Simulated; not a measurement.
# What KCdF3 (Pm-3m) distorts into, part 2 of 3

Wanted: the energy along a soft mode of KCdF3 (Pm-3m) and the structure at the end.

DFT PBEsol, scalar-relativistic, plane waves, PAW; PAW set soft_1.

So far, highest frequency on the path or at a solved wavevector (cm⁻¹): step 2 (response at finite wavevector) 509. Also lowest frequency on the path (cm⁻¹): step 2 -97.6.

## 4. The mode frozen in, largest atomic shift 0.45 Å

The atoms are moved along the unstable eigenvector, the largest shift by 0.45 Å, with the cell fixed.

The input, input.yaml:

```yaml
crystal:
  lattice:
    - [4.3853585298, 4.3853585298, 0.0]
    - [4.3853585298, 0.0, 4.3853585298]
    - [4.3853585298, 0.0, -4.3853585298]
  atoms:
    - { symbol: K, position: [0.0, 0.0, 0.0] }
    - { symbol: K, position: [0.0, 0.5, 0.5] }
    - { symbol: Cd, position: [0.5, 0.25, 0.75] }
    - { symbol: Cd, position: [0.5, 0.75, 0.25] }
    - { symbol: F, position: [0.5, 0.5513070935, -0.0513070935] }
    - { symbol: F, position: [0.5, -0.0513070935, 0.5513070935] }
    - { symbol: F, position: [0.0, 0.5, 0.0] }
    - { symbol: F, position: [0.0, 0.0, 0.5] }
    - { symbol: F, position: [0.5, 0.0513070935, 1.0513070935] }
    - { symbol: F, position: [0.5, 0.4486929065, 0.4486929065] }
kpoints:
  mp_grid: { grid: [6, 6, 6] }
hamiltonian:
  xc: pbesol
  pseudopotentials: { kind: paw, paw: { folder: soft_1 }, xc_functional: pbe }
scf:
  occupations: { method: gaussian, width: 0.02 }
output:
  forces: true
  stress: true
  eigenvalues: true
```

On the command line:

```bash
$ dft run input.yaml --threads 4 --pin off --max-ram 10240MiB --backend cpu --events-out ev --progress --plain --runs-dir out
```

Numbers of over 12 decimals in the logs are rounded to 6 here.

The log of the run:

```text
[...]
Crystal: 10 atoms, lattice volume = 168.673 Å³
Basis set: ecut = 420 eV, 3287 PW (Γ), exchange–correlation on 90×90×90 points (8 copies of the dense FFT grid, shifted against one another)
Bands: 60, of which v1, the nominal top of the filled ones, is band 50 counted from 1 (49 counted from 0)
Symmetry: 16 space group operations
[...]
k-points: 30 of 216
[...]
k-point 0: bands = [... 46 lower, 2.4091, 2.4091, 3.5518, 3.6933, 6.7139, 11.5695, 11.5755, 11.5755, ... 4 higher]
  k-point 1: bands = [... 46 lower, 2.3584, 2.3779, 3.4143, 3.5321, 7.0484, 10.9932, 11.7416, 11.7675, ... 4 higher]
  k-point 2: bands = [... 46 lower, 2.3624, 2.3797, 3.0597, 3.1202, 7.8906, 10.0592, 12.1382, 12.2491, ... 4 higher]
  k-point 29: bands = [... 46 lower, 2.2061, 2.2061, 2.7052, 3.5535, 9.1969, 10.3779, 10.6591, 12.3307, ... 4 higher]
[key lines of the parts left out:]
SCF converged after 10 iterations
Free energy (F): -24210.389287 eV
Fermi energy:    5.203561 eV
P = ⅓ Tr σ = -1.4286 GPa (-14.286 kbar)
```

Elapsed: 5.7 s, on 4 threads of Arm Neoverse V1, shared host; peak memory 0.66 GiB; 22 s of CPU time.

Numbers from this step:

```yaml
pressure: -1.429 GPa
gap_on_the_k_mesh: 3.021 eV
energy_from_the_undistorted_cell: -15.58 meV/atom
```

The energy, extrapolated to zero smearing, is -15.58 meV/atom against the undistorted cell.

The run ends at a pressure of -1.43 GPa, with forces up to 0.054 eV/Å.

## 5. Energy along the mode, all amplitudes (two of the runs are shown above)

An imaginary frequency means negative curvature, so the energy should fall and then rise again as anharmonic terms take over.

Numbers from this step:

```yaml
depth_at_the_lowest_point_sampled: 15.58 meV/atom
largest_atomic_shift_at_that_point: 0.45 Å
```

The energy from the parent by largest atomic shift:

```csv
largest atomic shift (Å),energy from the parent (meV/atom)
0.000,0
0.040,-0.212
0.080,-0.841
0.140,-2.50
0.220,-5.76
0.320,-10.6
0.450,-15.6
0.600,-13.5
```

Displacement at unit largest shift by atom:

```csv
atom,x (Å),y (Å),z (Å),size
K1,0.00,0.00,0.00,0.00
K2,0.00,0.00,0.00,0.00
Cd3,0.00,0.00,0.00,0.00
Cd4,0.00,0.00,0.00,0.00
F5,0.00,0.00,1.00,1.00
F6,0.00,0.00,-1.00,1.00
F7,0.00,0.00,0.00,0.00
F8,0.00,0.00,0.00,0.00
F9,1.00,0.00,0.00,1.00
F10,-1.00,0.00,0.00,1.00
```

The lowest of the steps tried is at 0.45 Å, 15.6 meV/atom below the parent; the bottom of the well need not coincide with a step.

## 6. Relaxing from the distorted cell

Starting from the lowest point found, all atoms and the cell are let go, so that strain and other modes of the same symmetry can join in.

input.yaml: that of step 4 with these lines changed.

```diff
@@ -22,3 +22,3 @@
 scf:
-  occupations: { method: gaussian, width: 0.02 }
+  occupations: { method: fixed }
 output:
@@ -27 +27,6 @@
   eigenvalues: true
+relax:
+  adjacent_minimum: "off"
+  f_tol: 0.002
+  max_steps: 120
+  cell: { stress_tol: 0.03 }
```

The log of the run:

```text
[...]
Crystal: 10 atoms, lattice volume = 168.673 Å³
Basis set: ecut = 420 eV, 3287 PW (Γ), exchange–correlation on 90×90×90 points (8 copies of the dense FFT grid, shifted against one another)
Bands: 60, of which v1, the nominal top of the filled ones, is band 50 counted from 1 (49 counted from 0)
Symmetry: 16 space group operations
[...]
k-points: 30 of 216
[...]
SCF iter   1: F=—  HF=-24229.034147 eV  |F-HF|=—  |Δ(HF+E_count)|=         —  Δρ=2.10e-1  dr2=6.26e1  ethr=3.10e-3  ⟨swp⟩=4.7  Hψ=5872  notcnv=0  defer=222
[...]
SCF iter  10: F=-24210.389287 eV  HF=-24210.389287 eV  |F-HF|=3.08e-8  |Δ(HF+E_count)|=   1.24e-6  Δρ=2.10e-6  dr2=1.11e-8  ethr=1.00e-10  ⟨swp⟩=13.7  Hψ=9813  notcnv=0
SCF 1 converged in 10 iterations: F = -24210.389287 eV  dr2 = 1.11e-8
[...]
relax step   1: F+E_penalty+E_count = -24210.38928719 eV  Δ(F+E_penalty+E_count) = +0.000e0 eV  max|allowed force component| = 5.440e-2 eV/Å  Δτ_max = 0.0000 Å  P = -1.429 GPa  Ω = 168.673 Å³  (10 SCF iters, dr2 threshold 1.00e-7 eV, accepted)
Crystal: 10 atoms, lattice volume = 163.747 Å³
Basis set: ecut = 420 eV, 3183 PW (Γ), exchange–correlation on 90×90×90 points (8 copies of the dense FFT grid, shifted against one another)
[...]
iter 1 solved again at ethr=7.26e-5 eV; its pass at ethr=3.10e-3 eV (dr2=7.26e-2 eV) is discarded
[...]
SCF iter   7: F=-24210.442800 eV  HF=-24210.442800 eV  |F-HF|=2.09e-9  |Δ(HF+E_count)|=   1.42e-6  Δρ=2.32e-5  dr2=6.47e-7  ethr=1.00e-9  ⟨swp⟩=11.4  Hψ=8934  notcnv=0
SCF 2 converged in 7 iterations: F = -24210.442800 eV  dr2 = 6.47e-7
[...]
relax step   2: F+E_penalty+E_count = -24210.44280007 eV  Δ(F+E_penalty+E_count) = -5.351e-2 eV  max|allowed force component| = 5.846e-2 eV/Å  Δτ_max = 0.0565 Å  P = +0.055 GPa  Ω = 163.747 Å³  energy of the carried Pulay correction = +8.599e-3 eV  (7 SCF iters, dr2 threshold 1.00e-6 eV, accepted)
Crystal: 10 atoms, lattice volume = 161.977 Å³
Basis set: ecut = 420 eV, 3191 PW (Γ), exchange–correlation on 90×90×90 points (8 copies of the dense FFT grid, shifted against one another)
[...]
SCF iter   7: F=-24210.460230 eV  HF=-24210.460230 eV  |F-HF|=2.95e-8  |Δ(HF+E_count)|=   1.50e-6  Δρ=5.29e-6  dr2=6.55e-8  ethr=1.00e-9  ⟨swp⟩=11.4  Hψ=9050  notcnv=0
SCF 3 converged in 7 iterations: F = -24210.460230 eV  dr2 = 6.55e-8
[...]
relax step   3: F+E_penalty+E_count = -24210.46023007 eV  Δ(F+E_penalty+E_count) = -1.743e-2 eV  max|allowed force component| = 3.701e-3 eV/Å  Δτ_max = 0.0737 Å  P = +0.200 GPa  Ω = 161.977 Å³  energy of the carried Pulay correction = +1.175e-2 eV  (7 SCF iters, dr2 threshold 1.00e-6 eV, accepted)
[...]
relax step   4: F+E_penalty+E_count = -24210.46049987 eV  Δ(F+E_penalty+E_count) = -2.698e-4 eV  max|allowed force component| = 8.538e-3 eV/Å  Δτ_max = 0.0028 Å  P = +0.072 GPa  Ω = 162.252 Å³  energy of the carried Pulay correction = +1.126e-2 eV  (6 SCF iters, dr2 threshold 5.73e-7 eV, accepted)
[...]
relax step   5: F+E_penalty+E_count = -24210.46008237 eV  Δ(F+E_penalty+E_count) = +4.175e-4 eV  max|allowed force component| = 2.935e-3 eV/Å  Δτ_max = 0.0032 Å  P = -0.062 GPa  Ω = 162.536 Å³  energy of the carried Pulay correction = +1.075e-2 eV  (6 SCF iters, dr2 threshold 3.18e-8 eV, accepted)
[...]
relax step   6: F+E_penalty+E_count = -24210.46038045 eV  Δ(F+E_penalty+E_count) = -2.981e-4 eV  max|allowed force component| = 5.996e-5 eV/Å  Δτ_max = 0.0003 Å  P = -0.000 GPa  Ω = 162.388 Å³  energy of the carried Pulay correction = +1.102e-2 eV  (5 SCF iters, dr2 threshold 1.27e-8 eV, accepted)
[...]
relax step   7: F+E_penalty+E_count = -24210.45305785 eV  Δ(F+E_penalty+E_count) = +7.323e-3 eV  max|allowed force component| = 2.563e-4 eV/Å  Δτ_max = 0.0000 Å  P = -0.106 GPa  Ω = 162.388 Å³  stress off target by 1.44e-1 GPa  SCF on the basis re-selected at this cell (its energy is not comparable with the rows above)  (7 SCF iters)
[...]
relax step   8: F+E_penalty+E_count = -24210.45390853 eV  Δ(F+E_penalty+E_count) = -8.507e-4 eV  max|allowed force component| = 6.872e-4 eV/Å  Δτ_max = 0.0052 Å  P = +0.002 GPa  Ω = 162.017 Å³  energy of the carried Pulay correction = +6.600e-4 eV  (6 SCF iters, dr2 threshold 5.17e-8 eV, accepted)
[...]
SCF iter   6: F=-24210.453167 eV  HF=-24210.453167 eV  |F-HF|=0.00e0  |Δ(HF+E_count)|=  2.18e-11  Δρ=9.18e-8  dr2=9.04e-12  ethr=1.00e-12  ⟨swp⟩=11.7  Hψ=10081  notcnv=0
SCF 9 converged in 6 iterations: F = -24210.453167 eV  dr2 = 9.04e-12
relax step   9: F+E_penalty+E_count = -24210.45316730 eV  Δ(F+E_penalty+E_count) = +7.412e-4 eV  max|allowed force component| = 7.190e-4 eV/Å  Δτ_max = 0.0000 Å  P = -0.004 GPa  Ω = 162.017 Å³  stress off target by 4.55e-3 GPa  SCF on the basis re-selected at this cell (its energy is not comparable with the rows above)  (6 SCF iters)
[...]
SCF converged after 6 iterations
Free energy (F): -24210.453167 eV
[...]
Internal energy: -24210.453167 eV  (E = F + TS)
E sigma→0 (E₀):  -24210.453167 eV
Fermi energy:    4.045491 eV
[...]
--- Forces (eV/Å), atoms counted from 1 ---
  atom   1  K      0.00000000     0.00000000     0.00000000
  atom   2  K     -0.00000000    -0.00000000     0.00000000
  atom   3  Cd     0.00000000     0.00000000     0.00000000
  atom   4  Cd     0.00000000    -0.00000000     0.00000000
  atom   5  F     -0.00000000    -0.00000000    -0.00071904
  atom   6  F      0.00000000     0.00000000     0.00071904
  atom   7  F     -0.00000000    -0.00000000     0.00000000
  atom   8  F      0.00000000     0.00000000    -0.00000000
  atom   9  F     -0.00071904     0.00000000     0.00000000
  atom  10  F      0.00071904    -0.00000000     0.00000000
  max |Σ_I F_I| component: 2.17e-19 eV/Å
--- Stress (GPa, compression-positive) ---
       -0.004549      -0.000000      -0.000000
       -0.000000      -0.001837       0.000000
       -0.000000       0.000000      -0.004549
  P = ⅓ Tr σ = -0.0036 GPa (-0.036 kbar)
--- Band table (eV; the first three rows and the last of 30) ---
  k-point 0: bands = [... 46 lower, 2.7386, 2.7386, 4.0041, 4.0455, 7.2033, 12.0517, 12.1104, 12.1104, ... 6 higher]
  k-point 1: bands = [... 46 lower, 2.6929, 2.7132, 3.8693, 3.8893, 7.5419, 11.5015, 12.2617, 12.2728, ... 6 higher]
  k-point 2: bands = [... 46 lower, 2.7380, 2.7648, 3.4905, 3.5108, 8.3938, 10.5735, 12.6556, 12.7144, ... 6 higher]
  k-point 29: bands = [... 46 lower, 2.6053, 2.6053, 3.1344, 4.0071, 9.5941, 10.9113, 11.0277, 12.9727, ... 6 higher]
--- Relaxed structure (7 steps of the walk, 7 accepted, 2 SCFs on fresh bases) ---
  F+E_penalty+E_count = -24210.45316730 eV   max|allowed force component| = 7.190e-4 eV/Å   (the final SCF, on the basis selected at the relaxed cell)
  cell:  # Å, volume = 162.0175 Å³
    - [4.276253, 4.430014, 0.0]
    - [4.276253, 0, 4.276253]
    - [4.276253, 0, -4.276253]
  atoms:
    - { symbol: K, position: [0, -3.368539766984275e-19, 0] }
    - { symbol: K, position: [0, 0.5, 0.5] }
    - { symbol: Cd, position: [0.500000, 0.250000, 0.750000] }
    - { symbol: Cd, position: [0.500000, 0.750000, 0.250000] }
    - { symbol: F, position: [0.500000, 0.566748, -0.066748] }
    - { symbol: F, position: [0.500000, -0.066748, 0.566748] }
    - { symbol: F, position: [0, 0.5, 0.0] }
    - { symbol: F, position: [0, 0.0, 0.5] }
    - { symbol: F, position: [0.500000, 0.066748, 1.066748] }
    - { symbol: F, position: [0.500000, 0.433252, 0.433252] }
```

The job ended after 43 s (4 threads; peak memory 0.68 GiB; 2.8 min of CPU time).

Step by step:

```csv
step,energy less that of the first step (eV),largest force component (eV/Å),pressure (GPa),volume (Å³)
1,0.0000,0.0544,-1.43,168.67
2,-0.0535,0.0585,0.05,163.75
3,-0.0709,0.0037,0.20,161.98
4,-0.0712,0.0085,0.07,162.25
5,-0.0708,0.0029,-0.06,162.54
6,-0.0711,0.0001,0.00,162.39
7*,-0.0638,0.0003,-0.11,162.39
8,-0.0646,0.0007,0.00,162.02
9*,-0.0639,0.0007,0.00,162.02
```

Relaxation steps marked * repeat the geometry before them on a plane-wave basis chosen anew for their cell, so energy and pressure can jump there.

Forces are held to the 16 operations that the run works with; a distortion that breaks them can't arise in this run.

```csv
"conventional cell, symmetrised",before,after,change
a (Å),6.202,6.048,-2.5 %
b (Å),6.202,6.048,-2.5 %
c (Å),8.771,8.860,+1.0 %
volume (Å³/atom),16.87,16.20,-3.9 %
```

The atoms that moved most (Å, as changes of fractional coordinates times the final cell):

```csv
atom,dx,dy,dz,length
F10,-0.132,0.000,0.000,0.132
F9,0.132,0.000,0.000,0.132
F5,0.000,0.000,0.132,0.132
F6,0.000,0.000,-0.132,0.132
```

This step gave:

```
pressure          : -0.003645 GPa
gap on the k-mesh : 3.158 eV
volume per atom   : 16.20 Å³
```

The distorted start has space group I4/mcm; the relaxation ends in I4/mcm.

## 7. The new phase in its own primitive cell

The relaxed structure is symmetrised, reduced to its primitive cell and relaxed tightly, as its phonons need.

input.yaml, the sections that differ from step 6:

```yaml
crystal:
  lattice:
    - [-3.0237675935, 3.0237675935, 4.4300139934]
    - [3.0237675935, -3.0237675935, 4.4300139934]
    - [3.0237675935, 3.0237675935, -4.4300139934]
  atoms:
    - { symbol: K, position: [0.75, 0.25, 0.5] }
    - { symbol: K, position: [0.25, 0.75, 0.5] }
    - { symbol: Cd, position: [0.0, 0.0, 0.0] }
    - { symbol: Cd, position: [0.5, 0.5, 0.0] }
    - { symbol: F, position: [0.8167476307, 0.6832523693, 0.5] }
    - { symbol: F, position: [0.1832523693, 0.3167476307, 0.5] }
    - { symbol: F, position: [0.75, 0.75, 0.0] }
    - { symbol: F, position: [0.25, 0.25, 0.0] }
    - { symbol: F, position: [0.6832523693, 0.1832523693, 0.8665047386] }
    - { symbol: F, position: [0.3167476307, 0.8167476307, 0.1334952614] }
relax:
  adjacent_minimum: "off"
  f_tol: 0.001
  max_steps: 60
  cell: { stress_tol: 0.01 }
# kpoints, hamiltonian, scf, output: as in step 6
```

The log of the run:

```text
[...]
Crystal: 10 atoms, lattice volume = 162.017 Å³
Basis set: ecut = 420 eV, 3191 PW (Γ), exchange–correlation on 90×90×90 points (8 copies of the dense FFT grid, shifted against one another)
Bands: 60, of which v1, the nominal top of the filled ones, is band 50 counted from 1 (49 counted from 0)
Symmetry: 16 space group operations
[...]
k-points: 30 of 216
[...]
- { symbol: Cd, position: [0.0, 0.0, 0.0] }
    - { symbol: Cd, position: [0.500000, 0.500000, 0.0] }
    - { symbol: F, position: [0.816748, 0.683252, 0.5] }
    - { symbol: F, position: [0.1832523693, 0.316748, 0.5] }
    - { symbol: F, position: [0.750000, 0.750000, 0.0] }
    - { symbol: F, position: [0.250000, 0.250000, 0.0] }
    - { symbol: F, position: [0.6832523693, 0.183252, 0.8665047386] }
    - { symbol: F, position: [0.316748, 0.816748, 0.133495] }
[key lines of the parts left out:]
SCF converged after 6 iterations
Free energy (F): -24210.453167 eV
Fermi energy:    4.045491 eV
P = ⅓ Tr σ = -0.0036 GPa (-0.036 kbar)
```

Elapsed: 10 s, on 4 threads; peak memory 0.66 GiB; 40 s of CPU time.

Little changed from the start: no atom moved by 0.005 Å and no cell edge by 0.1 %.

This step gave:

* pressure: -0.003643 GPa
* direct gap on mesh: 3.158 eV

The largest force component left is 0.51 meV/Å and the pressure is -0.004 GPa, within the tolerances set. The cell now holds 16.20 Å³/atom.

(Continued in part 3 of 3.)

[Logs are printed without paths, hosts, clocks, repeated set-up lines and the standing remarks that a program may print on its own settings, such as how far it seeks lower states.]

[Hosts, paths, dates, database ids (printed as entryN), source tags and the programs' standing remarks are cut or masked in the printed files.]
